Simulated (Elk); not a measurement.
## Cost against accuracy in the optics of KF (Carobbiite)

How far do the settings move the optical read-outs of KF (Carobbiite)?

Main program and level: Elk 11.2.3 (patched build); DFT, PBE, all-electron APW+lo, Dirac cores, scalar-relativistic bands, independent-particle optical response without local fields.

## (1) The structure

The structure is cubic, space group Fm-3m (No. 225). The conventional cell has a = 5.344 Å, b = 5.344 Å, c = 5.344 Å, α = 90.00°, β = 90.00°, γ = 90.00°. Nearest to K lie 6 F at 2.67 Å. Nearest to F lie 6 K at 2.67 Å. Farther neighbours and most contacts between anions are not listed.

## (2) Ground state

First the ground state: is it a metal or has it a gap?

This step: DFT, PBE, all-electron APW+lo, Dirac cores, scalar-relativistic bands, ground state (Elk 11.2.3 (patched build)).

File elk.in:

```
tasks
  0
  120

xctype
  20

nempty
  10

lorbcnd
  .true.

rgkmax
  7.0

swidth
  0.0018375

maxscl
  100

epsengy
  1e-05

sppath
  './'

avec
  0.0000000000 5.0490647461 5.0490647461
  5.0490647461 0.0000000000 5.0490647461
  5.0490647461 5.0490647461 0.0000000000

atoms
  2
  'K.in'
  1
  0.0000000000 0.0000000000 0.0000000000   0.000 0.000 0.000
  'F.in'
  1
  0.5000000000 0.5000000000 0.5000000000   0.000 0.000 0.000

ngridk
  8 8 8

vkloff
  0.5000 0.5000 0.5000
```

On the command line:

```console
$ OMP_NUM_THREADS=2 elk
```

Numbers of over 12 decimals in the logs are rounded to 6 here.

What it wrote:

```text
┌─────────────────────────┐
│ Elk code version 11.2.3 │
└─────────────────────────┘

All units are atomic (Hartree, Bohr, etc.)

┌─────────────────────────────────────────────────┐
│ Ground-state run starting from atomic densities │
└─────────────────────────────────────────────────┘

Lattice vectors :
   0.000000000       5.049064746       5.049064746
   5.049064746       0.000000000       5.049064746
   5.049064746       5.049064746       0.000000000

Reciprocal lattice vectors :
 -0.6222127882      0.6222127882      0.6222127882
[...]
Charges :
 core                        :    12.00000000
 valence                     :    16.00000000
 interstitial                :    1.376539741
 muffin-tins (core leakage)
  species : 1 (K)
   atom 1                    :    17.62315429     ( -0.1015133311E-06)
  species : 2 (F)
   atom 1                    :    9.000305969     ( -0.2954229572E-06)
 total in muffin-tins        :    26.62346026
 total calculated charge     :    28.00001603
 total charge                :    28.00000000
 error                       :   0.1602962724E-04

┌──────────────────────────────┐
│ Self-consistent loop stopped │
└──────────────────────────────┘

Wrote STATE.OUT
[key lines of the parts left out:]
total energy                :     -702.13304204095
```

The job ended after 12 s (2 threads of Arm Neoverse V2, shared host; peak memory 0.06 GiB).

Numbers from this step:

* total energy: -702.1 Ha
* Fermi energy: -0.3425 eV
* DOS at the Fermi level: 2.00e-9 states/eV/cell
* gap on the k-mesh: 6.337 eV
* direct gap on the mesh: 6.337 eV

There is a gap, 6.34 eV on this mesh (points off the mesh can give less), so no carriers' term is needed.

## (3) Independent particles

The spectrum is a sum over vertical transitions between filled and empty bands at the fixed density, so many empty bands are needed.

This step: DFT, PBE, all-electron APW+lo, Dirac cores, scalar-relativistic bands, independent-particle optical response without local fields (Elk 11.2.3 (patched build)).

elk.in, as its differences from that of step 2:

```diff
@@ -1,4 +1,6 @@
 tasks
-  0
-  120
+  121
+
+optcomp
+  1 1
 
@@ -17,9 +19,7 @@
 swidth
-  0.0018375
+  0.0110248
 
-maxscl
-  100
-
-epsengy
-  1e-05
+wplot
+  400 100 0
+  0.0 1.10248
```

On the command line:

```console
$ OMP_NUM_THREADS=2 elk
```

What it wrote:

```text
┌─────────────────────────────────┐
│ Elk code version 11.2.3 started │
└─────────────────────────────────┘

Info(readinput): the functional depends on the density's gradient
 muffin-tin radial points multiplied by    2.00000
 (not where nrmtscf is given)

┌────────────────────┐
│ Current task : 121 │
└────────────────────┘

Info(dielectric):
 dielectric tensor written to EPSILON_ij.OUT
 optical conductivity written to SIGMA_ij.OUT
 for components
  i = 1, j = 1

┌──────────────────┐
│ Elk code stopped │
└──────────────────┘
```

The job ended after 0.79 s (2 threads; peak memory 0.04 GiB).

This step gave:

| Property | Result |
| --- | --- |
| electronic dielectric constant ε∞, mean over x, y and z (by symmetry where fewer were run) | 1.981 |

Sum at mesh points, not converged in k; values under the direct gap are tails of Lorentzian lines. Im ε, E ∥ x against photon energy; read off at these points:

```csv
photon energy (eV),"Im ε, E ∥ x"
0.0,0
1.0,0.00368
2.0,0.00787
3.0,0.0133
4.0,0.0217
5.0,0.0385
6.0,0.108
7.0,0.394
8.0,0.601
9.0,1.01
10.0,1.35
10.4,1.40
11.0,0.845
12.0,1.03
13.0,0.748
14.0,0.876
15.0,0.723
16.0,0.705
17.0,0.573
18.0,1.02
19.0,1.99
20.0,1.23
21.0,1.46
21.5,2.18
22.0,1.65
23.0,1.74
23.4,1.86
24.0,1.69
25.0,1.20
26.0,0.921
27.0,0.501
28.0,0.445
29.0,0.357
```

## (4) RPA with local fields

The induced potential is part of this response.

This step: DFT, PBE, all-electron APW+lo, Dirac cores, scalar-relativistic bands, RPA, optical limit (Elk 11.2.3 (patched build)).

elk.in, as its differences from that of step 3:

```diff
@@ -1,3 +1,9 @@
 tasks
-  121
+  320
+
+fxctype
+  1
+
+gmaxrf
+  3
```

On the command line:

```console
$ OMP_NUM_THREADS=2 elk
```

What it wrote:

```text
┌─────────────────────────────────┐
│ Elk code version 11.2.3 started │
└─────────────────────────────────┘

Info(readinput): the functional depends on the density's gradient
 muffin-tin radial points multiplied by    2.00000
 (not where nrmtscf is given)

┌────────────────────┐
│ Current task : 320 │
└────────────────────┘

Info(tddftlr):
 Dielectric tensor written to EPSILON_TDDFT_ij.OUT
 Inverse written to EPSINV_TDDFT_ij.OUT
 Macroscopic part written to EPSM_TDDFT_ij.OUT
 for components
  i = 1, j = 1

 Faraday angle parameters Δδ and Δβ written to FARADAY.OUT
 MOKE Kerr angle written to KERR_TDDFT.OUT
 Magnetic linear dichroism (MLD) spectrum written to MLD.OUT

 Note that the q-vector is zero and therefore the head of the
 tensor is a 3 × 3 matrix and the wings are 3 × ngrf matrices

┌──────────────────┐
│ Elk code stopped │
└──────────────────┘
```

Elapsed: 4.6 min, on 2 threads; peak memory 0.35 GiB.

Numbers from this step:

- electronic dielectric constant ε∞, mean over x, y and z (by symmetry where fewer were run): 1.834

The runs together. Im ε against photon energy; read off at these points:

| photon energy (eV) | base run | RPA with local fields |
| --- | --- | --- |
| 0.00 | 0 | - |
| 0.50 | 0.00181 | 0.00155 |
| 1.00 | 0.00368 | 0.00315 |
| 1.50 | 0.00568 | 0.00486 |
| 2.00 | 0.00787 | 0.00674 |
| 2.50 | 0.0104 | 0.00889 |
| 3.00 | 0.0133 | 0.0114 |
| 3.50 | 0.0170 | 0.0146 |
| 4.00 | 0.0217 | 0.0187 |
| 4.50 | 0.0283 | 0.0244 |
| 5.00 | 0.0385 | 0.0333 |
| 5.50 | 0.0574 | 0.0497 |
| 6.00 | 0.108 | 0.0941 |
| 6.50 | 0.258 | 0.225 |
| 7.00 | 0.394 | 0.343 |
| 7.50 | 0.489 | 0.424 |
| 8.00 | 0.601 | 0.518 |
| 8.50 | 0.799 | 0.677 |
| 9.00 | 1.01 | 0.856 |
| 9.50 | 1.21 | 1.04 |
| 10.00 | 1.35 | 1.19 |
| 10.35 | 1.41 | 1.29 |
| 10.42 | 1.40 | 1.30 |
| 10.50 | 1.37 | 1.29 |
| 11.00 | 0.845 | 0.829 |
| 11.50 | 0.809 | 0.716 |
| 12.00 | 1.03 | 0.968 |
| 12.08 | 1.03 | 0.994 |
| 12.50 | 0.828 | 0.883 |
| 13.00 | 0.748 | 0.703 |
| 13.50 | 0.832 | 0.746 |
| 14.00 | 0.876 | 0.789 |
| 14.50 | 0.771 | 0.717 |
| 15.00 | 0.723 | 0.675 |
| 15.50 | 0.795 | 0.788 |
| 16.00 | 0.705 | 0.693 |
| 16.50 | 0.697 | 0.685 |
| 17.00 | 0.573 | 0.516 |
| 17.50 | 0.640 | 0.483 |
| 18.00 | 1.02 | 0.577 |
| 18.50 | 1.67 | 0.790 |
| 18.90 | 2.01 | 0.998 |
| 19.00 | 1.99 | 1.01 |
| 19.50 | 1.77 | 0.964 |
| 20.00 | 1.23 | 0.779 |
| 20.50 | 1.01 | 0.492 |
| 21.00 | 1.46 | 0.443 |
| 21.50 | 2.18 | 0.510 |
| 22.00 | 1.65 | 0.588 |
| 22.50 | 1.59 | 0.558 |
| 23.00 | 1.74 | 0.535 |
| 23.40 | 1.86 | 0.598 |
| 23.50 | 1.83 | 0.610 |
| 24.00 | 1.69 | 0.682 |
| 24.50 | 1.47 | 0.787 |
| 25.00 | 1.20 | 0.904 |
| 25.50 | 1.04 | 1.12 |
| 26.00 | 0.921 | 1.33 |
| 26.50 | 0.629 | 1.64 |
| 27.00 | 0.501 | 1.41 |
| 27.50 | 0.428 | 0.994 |
| 28.00 | 0.445 | 0.824 |
| 28.50 | 0.400 | 0.762 |
| 29.00 | 0.357 | 0.827 |
| 29.50 | 0.297 | 0.898 |

ε∞ goes from 1.98 to 1.83, at 23 times the base run's time with the bands' step included (this step alone took 4.6 min, against 0.79 s).

## (5) ALDA kernel

The adiabatic LDA kernel adds short-range exchange and correlation to the response; in crystals it binds no excitons.

This step: DFT, PBE, all-electron APW+lo, Dirac cores, scalar-relativistic bands, linear-response TDDFT with the ALDA kernel, optical limit (Elk 11.2.3 (patched build)).

elk.in, as its differences from that of step 4:

```diff
@@ -4,3 +4,3 @@
 fxctype
-  1
+  3
```

On the command line:

```console
$ OMP_NUM_THREADS=2 elk
```

What it wrote:

```text
┌─────────────────────────────────┐
│ Elk code version 11.2.3 started │
└─────────────────────────────────┘

Info(readinput): the functional depends on the density's gradient
 muffin-tin radial points multiplied by    2.00000
 (not where nrmtscf is given)

┌────────────────────┐
│ Current task : 320 │
└────────────────────┘

Info(tddftlr):
 Dielectric tensor written to EPSILON_TDDFT_ij.OUT
 Inverse written to EPSINV_TDDFT_ij.OUT
 Macroscopic part written to EPSM_TDDFT_ij.OUT
 for components
  i = 1, j = 1

 Faraday angle parameters Δδ and Δβ written to FARADAY.OUT
 MOKE Kerr angle written to KERR_TDDFT.OUT
 Magnetic linear dichroism (MLD) spectrum written to MLD.OUT

 Note that the q-vector is zero and therefore the head of the
 tensor is a 3 × 3 matrix and the wings are 3 × ngrf matrices

┌──────────────────┐
│ Elk code stopped │
└──────────────────┘
```

Elapsed: 4.5 min, on 2 threads; peak memory 0.35 GiB; 8.7 min of CPU time.

This step gave:

| Item | Value |
| --- | --- |
| electronic dielectric constant ε∞, mean over x, y and z (by symmetry where fewer were run) | 1.907 |

The Im ε has structure finer than the step of the table below, so its rows give means over 1 eV, whole bins alone (the curve runs from 0.075 to 29.9 eV). Peaks (eV: height): RPA with local fields 10.4: 1.30, 12.2: 1.01, 19.1: 1.01, 26.6: 1.65; ALDA kernel 10.2: 1.41, 11.9: 0.920, 19.0: 1.10, 26.4: 1.72.

The runs together. The Im ε by photon energy; means over each step:

| photon energy (eV) | RPA with local fields | ALDA kernel |
| --- | --- | --- |
| 1 | 0.00317 | 0.00378 |
| 2 | 0.00679 | 0.00816 |
| 3 | 0.0115 | 0.0140 |
| 4 | 0.0190 | 0.0234 |
| 5 | 0.0345 | 0.0440 |
| 6 | 0.111 | 0.151 |
| 7 | 0.337 | 0.472 |
| 8 | 0.525 | 0.728 |
| 9 | 0.864 | 1.12 |
| 10 | 1.18 | 1.36 |
| 11 | 0.903 | 0.900 |
| 12 | 0.909 | 0.847 |
| 13 | 0.742 | 0.677 |
| 14 | 0.770 | 0.777 |
| 15 | 0.713 | 0.714 |
| 16 | 0.715 | 0.722 |
| 17 | 0.544 | 0.577 |
| 18 | 0.599 | 0.696 |
| 19 | 0.956 | 1.05 |
| 20 | 0.758 | 0.758 |
| 21 | 0.460 | 0.497 |
| 22 | 0.571 | 0.664 |
| 23 | 0.556 | 0.714 |
| 24 | 0.690 | 0.899 |
| 25 | 0.925 | 1.17 |
| 26 | 1.35 | 1.57 |
| 27 | 1.37 | 1.22 |
| 28 | 0.840 | 0.775 |
| 29 | 0.823 | 0.815 |

Against “RPA with local fields”: ε∞ goes from 1.83 to 1.91, at about the same cost with the bands' step included (this step alone took 4.5 min, against 4.6 min).

## (6) RPA-bootstrap kernel with scissors of 0.5 eV

The RPA-bootstrap kernel takes its long-range strength once from the RPA dielectric constant, with no iteration.

This step: DFT, PBE, all-electron APW+lo, Dirac cores, scalar-relativistic bands, linear-response TDDFT with the rbo kernel, optical limit (Elk 11.2.3 (patched build)).

elk.in, as its differences from that of step 5:

```diff
@@ -4,3 +4,3 @@
 fxctype
-  3
+  212
 
@@ -31,2 +31,5 @@
 
+scissor
+  0.018375
+
 sppath
```

On the command line:

```console
$ OMP_NUM_THREADS=2 elk
```

What it wrote:

```text
┌─────────────────────────────────┐
│ Elk code version 11.2.3 started │
└─────────────────────────────────┘

Info(readinput): the functional depends on the density's gradient
 muffin-tin radial points multiplied by    2.00000
 (not where nrmtscf is given)

┌────────────────────┐
│ Current task : 320 │
└────────────────────┘

Error(genvfxc): fxctype not defined : 212 0 0
```

Elapsed: 4.4 min, on 2 threads; peak memory 0.19 GiB.

The run ended with an error.

The program's message: “Error(genvfxc): fxctype not defined : 212 0 0”

## (7) Ground state for the next step

The next step needs wave functions with its own mesh, basis or number of states, so the ground state is restarted with them.

This step: DFT, PBE, all-electron APW+lo, Dirac cores, scalar-relativistic bands, ground state (Elk 11.2.3 (patched build)).

elk.in, as its differences from that of step 6:

```diff
@@ -1,12 +1,4 @@
 tasks
-  320
-
-fxctype
-  212
-
-gmaxrf
-  3
-
-optcomp
-  1 1
+  1
+  120
 
@@ -25,10 +17,9 @@
 swidth
-  0.0110248
+  0.0018375
 
-wplot
-  400 100 0
-  0.0 1.10248
+maxscl
+  100
 
-scissor
-  0.018375
+epsengy
+  1e-05
 
@@ -52,3 +43,3 @@
 ngridk
-  8 8 8
+  5 5 5
```

On the command line:

```console
$ OMP_NUM_THREADS=2 elk
```

What it wrote:

```text
52454
 nuclear-nuclear             :     -118.79416286457
 electron-nuclear            :     -1447.2480040567
 Hartree                     :      201.65916984714
 Madelung                    :     -840.76879445141
 xc potential                :     -56.762023204805
 exchange                    :     -42.854278618956
 correlation                 :     -1.067574
 electron entropic           :    -0.45407172901254E-11
 total energy                :     -702.13286975919

Density of states at Fermi energy :   0.5442815594E-07
[...]
Charges :
 core                        :    12.00000000
 valence                     :    16.00000000
 interstitial                :    1.376564609
 muffin-tins (core leakage)
  species : 1 (K)
   atom 1                    :    17.62313459     ( -0.1015138640E-06)
  species : 2 (F)
   atom 1                    :    9.000300796     ( -0.2954230807E-06)
 total in muffin-tins        :    26.62343539
 total calculated charge     :    28.00001414
 total charge                :    28.00000000
 error                       :   0.1414388122E-04

┌──────────────────────────────┐
│ Self-consistent loop stopped │
└──────────────────────────────┘

Wrote STATE.OUT
[key lines of the parts left out:]
total energy                :     -702.13303497688
```

It took 3.6 s on 2 threads; peak memory 0.05 GiB; 5.9 s of CPU time.

Read-outs, printed or worked out from the files:

```
Fermi energy           : -0.3458 eV
gap on the k-mesh      : 6.527 eV
direct gap on the mesh : 6.527 eV
```

## (8) Coarser mesh, 5×5×5

A change of the response mesh tests the sum over the zone.

This step: DFT, PBE, all-electron APW+lo, Dirac cores, scalar-relativistic bands, independent-particle optical response without local fields (Elk 11.2.3 (patched build)).

elk.in, as its differences from that of step 7:

```diff
@@ -1,4 +1,6 @@
 tasks
-  1
-  120
+  121
+
+optcomp
+  1 1
 
@@ -17,9 +19,7 @@
 swidth
-  0.0018375
+  0.0110248
 
-maxscl
-  100
-
-epsengy
-  1e-05
+wplot
+  400 100 0
+  0.0 1.10248
```

On the command line:

```console
$ OMP_NUM_THREADS=2 elk
```

What it wrote:

```text
┌─────────────────────────────────┐
│ Elk code version 11.2.3 started │
└─────────────────────────────────┘

Info(readinput): the functional depends on the density's gradient
 muffin-tin radial points multiplied by    2.00000
 (not where nrmtscf is given)

┌────────────────────┐
│ Current task : 121 │
└────────────────────┘

Info(dielectric):
 dielectric tensor written to EPSILON_ij.OUT
 optical conductivity written to SIGMA_ij.OUT
 for components
  i = 1, j = 1

┌──────────────────┐
│ Elk code stopped │
└──────────────────┘
```

It took 0.35 s on 2 threads; peak memory 0.04 GiB.

This step gave:

* electronic dielectric constant ε∞, mean over x, y and z (by symmetry where fewer were run): 1.981

The sum runs over mesh points 0.41 Å⁻¹ apart with no interpolation, so peaks are partly noise of the mesh and static values carry its error.

The Im ε has structure finer than the step of the table below, so its rows give means over 1 eV, whole bins alone (the curve runs from 0 to 29.9 eV). Peaks (eV: height): base run 10.3: 1.41, 12.1: 1.03, 18.9: 2.01, 21.5: 2.20, 23.4: 1.86; coarser mesh, 5×5×5 10.3: 1.42, 11.9: 1.03, 18.8: 2.01, 21.6: 2.13, 23.6: 1.86.

The runs together. Im ε against photon energy; means over each step:

```
photon energy (eV)  base run  coarser mesh, 5×5×5
                 1   0.00370              0.00370
                 2   0.00792              0.00792
                 3    0.0134               0.0134
                 4    0.0220               0.0220
                 5    0.0399               0.0398
                 6     0.127                0.129
                 7     0.388                0.393
                 8     0.612                0.611
                 9      1.01                 1.01
                10      1.33                 1.33
                11     0.943                0.940
                12     0.951                0.953
                13     0.774                0.778
                14     0.848                0.855
                15     0.755                0.750
                16     0.724                0.718
                17     0.609                0.604
                18      1.07                 1.08
                19      1.89                 1.87
                20      1.29                 1.31
                21      1.51                 1.49
                22      1.78                 1.79
                23      1.73                 1.73
                24      1.66                 1.67
                25      1.22                 1.21
                26     0.885                0.900
                27     0.506                0.493
                28     0.429                0.431
                29     0.355                0.356
```

ε∞ stays at 1.98, in 32 % of the base run's time with the bands' step included (this step alone took 0.35 s, against 0.79 s). Some of the saving comes from restarting its ground state from the converged density.

## (9) The ladder

Missteps, static runs and runs along another axis are left out of this table.

Times include the step that made the bands; memory is that of the last step alone.

Times are for 2 threads of Arm Neoverse V2, shared host. The series side by side:

```csv
no.,run,"electronic dielectric constant ε∞, mean over x, y and z (by symmetry where fewer were run)",time,memory (GiB)
1,independent particles,1.981,12 s,0.04
2,RPA with local fields,1.834,4.8 min,0.35
3,ALDA kernel,1.907,4.7 min,0.35
4,"coarser mesh, 5×5×5",1.981,4 s,0.04
```

## (10) Results

- electronic dielectric constant ε∞, mean over x, y and z (by symmetry where fewer were run) (independent particles): 1.98

**Reading.** ε∞ moves most in “RPA with local fields” (-7 %) and “ALDA kernel, local fields included” (-4 %). It changes by under 1 % in “coarser mesh, 5×5×5”. On the mesh the gap is 6.34 eV and the least direct gap 6.34 eV. Across the runs of step 9 the electronic dielectric constant ε∞, mean over x, y and z (by symmetry where fewer were run) runs from 1.83 (RPA with local fields) to 1.98 (independent particles), while the wall time spans a factor of 73. In the base spectrum excitons and phonon-assisted transitions are missing, and so are local fields; PBE gaps are as a rule too small, which pulls the onset down and ε∞ up. In the base run the sum runs over mesh points 0.25 Å⁻¹ apart with no interpolation, so peaks are partly noise of the mesh and static values carry its error. The mesh is shifted off Γ, so gaps read from it can miss the band edges. Besides steps told in other documents, this task had 1 step that the program refused or didn't finish; those not told in a step above aren't shown.

[Machine, clock and banner lines and Python warnings are left out of the logs.]

[Logs are printed without paths, hosts, clocks, repeated set-up lines and the standing remarks that a program may print on its own settings, such as how far it seeks lower states.]

[Hosts, paths, dates, database ids (printed as entryN), source tags and the programs' standing remarks are cut or masked in the printed files.]
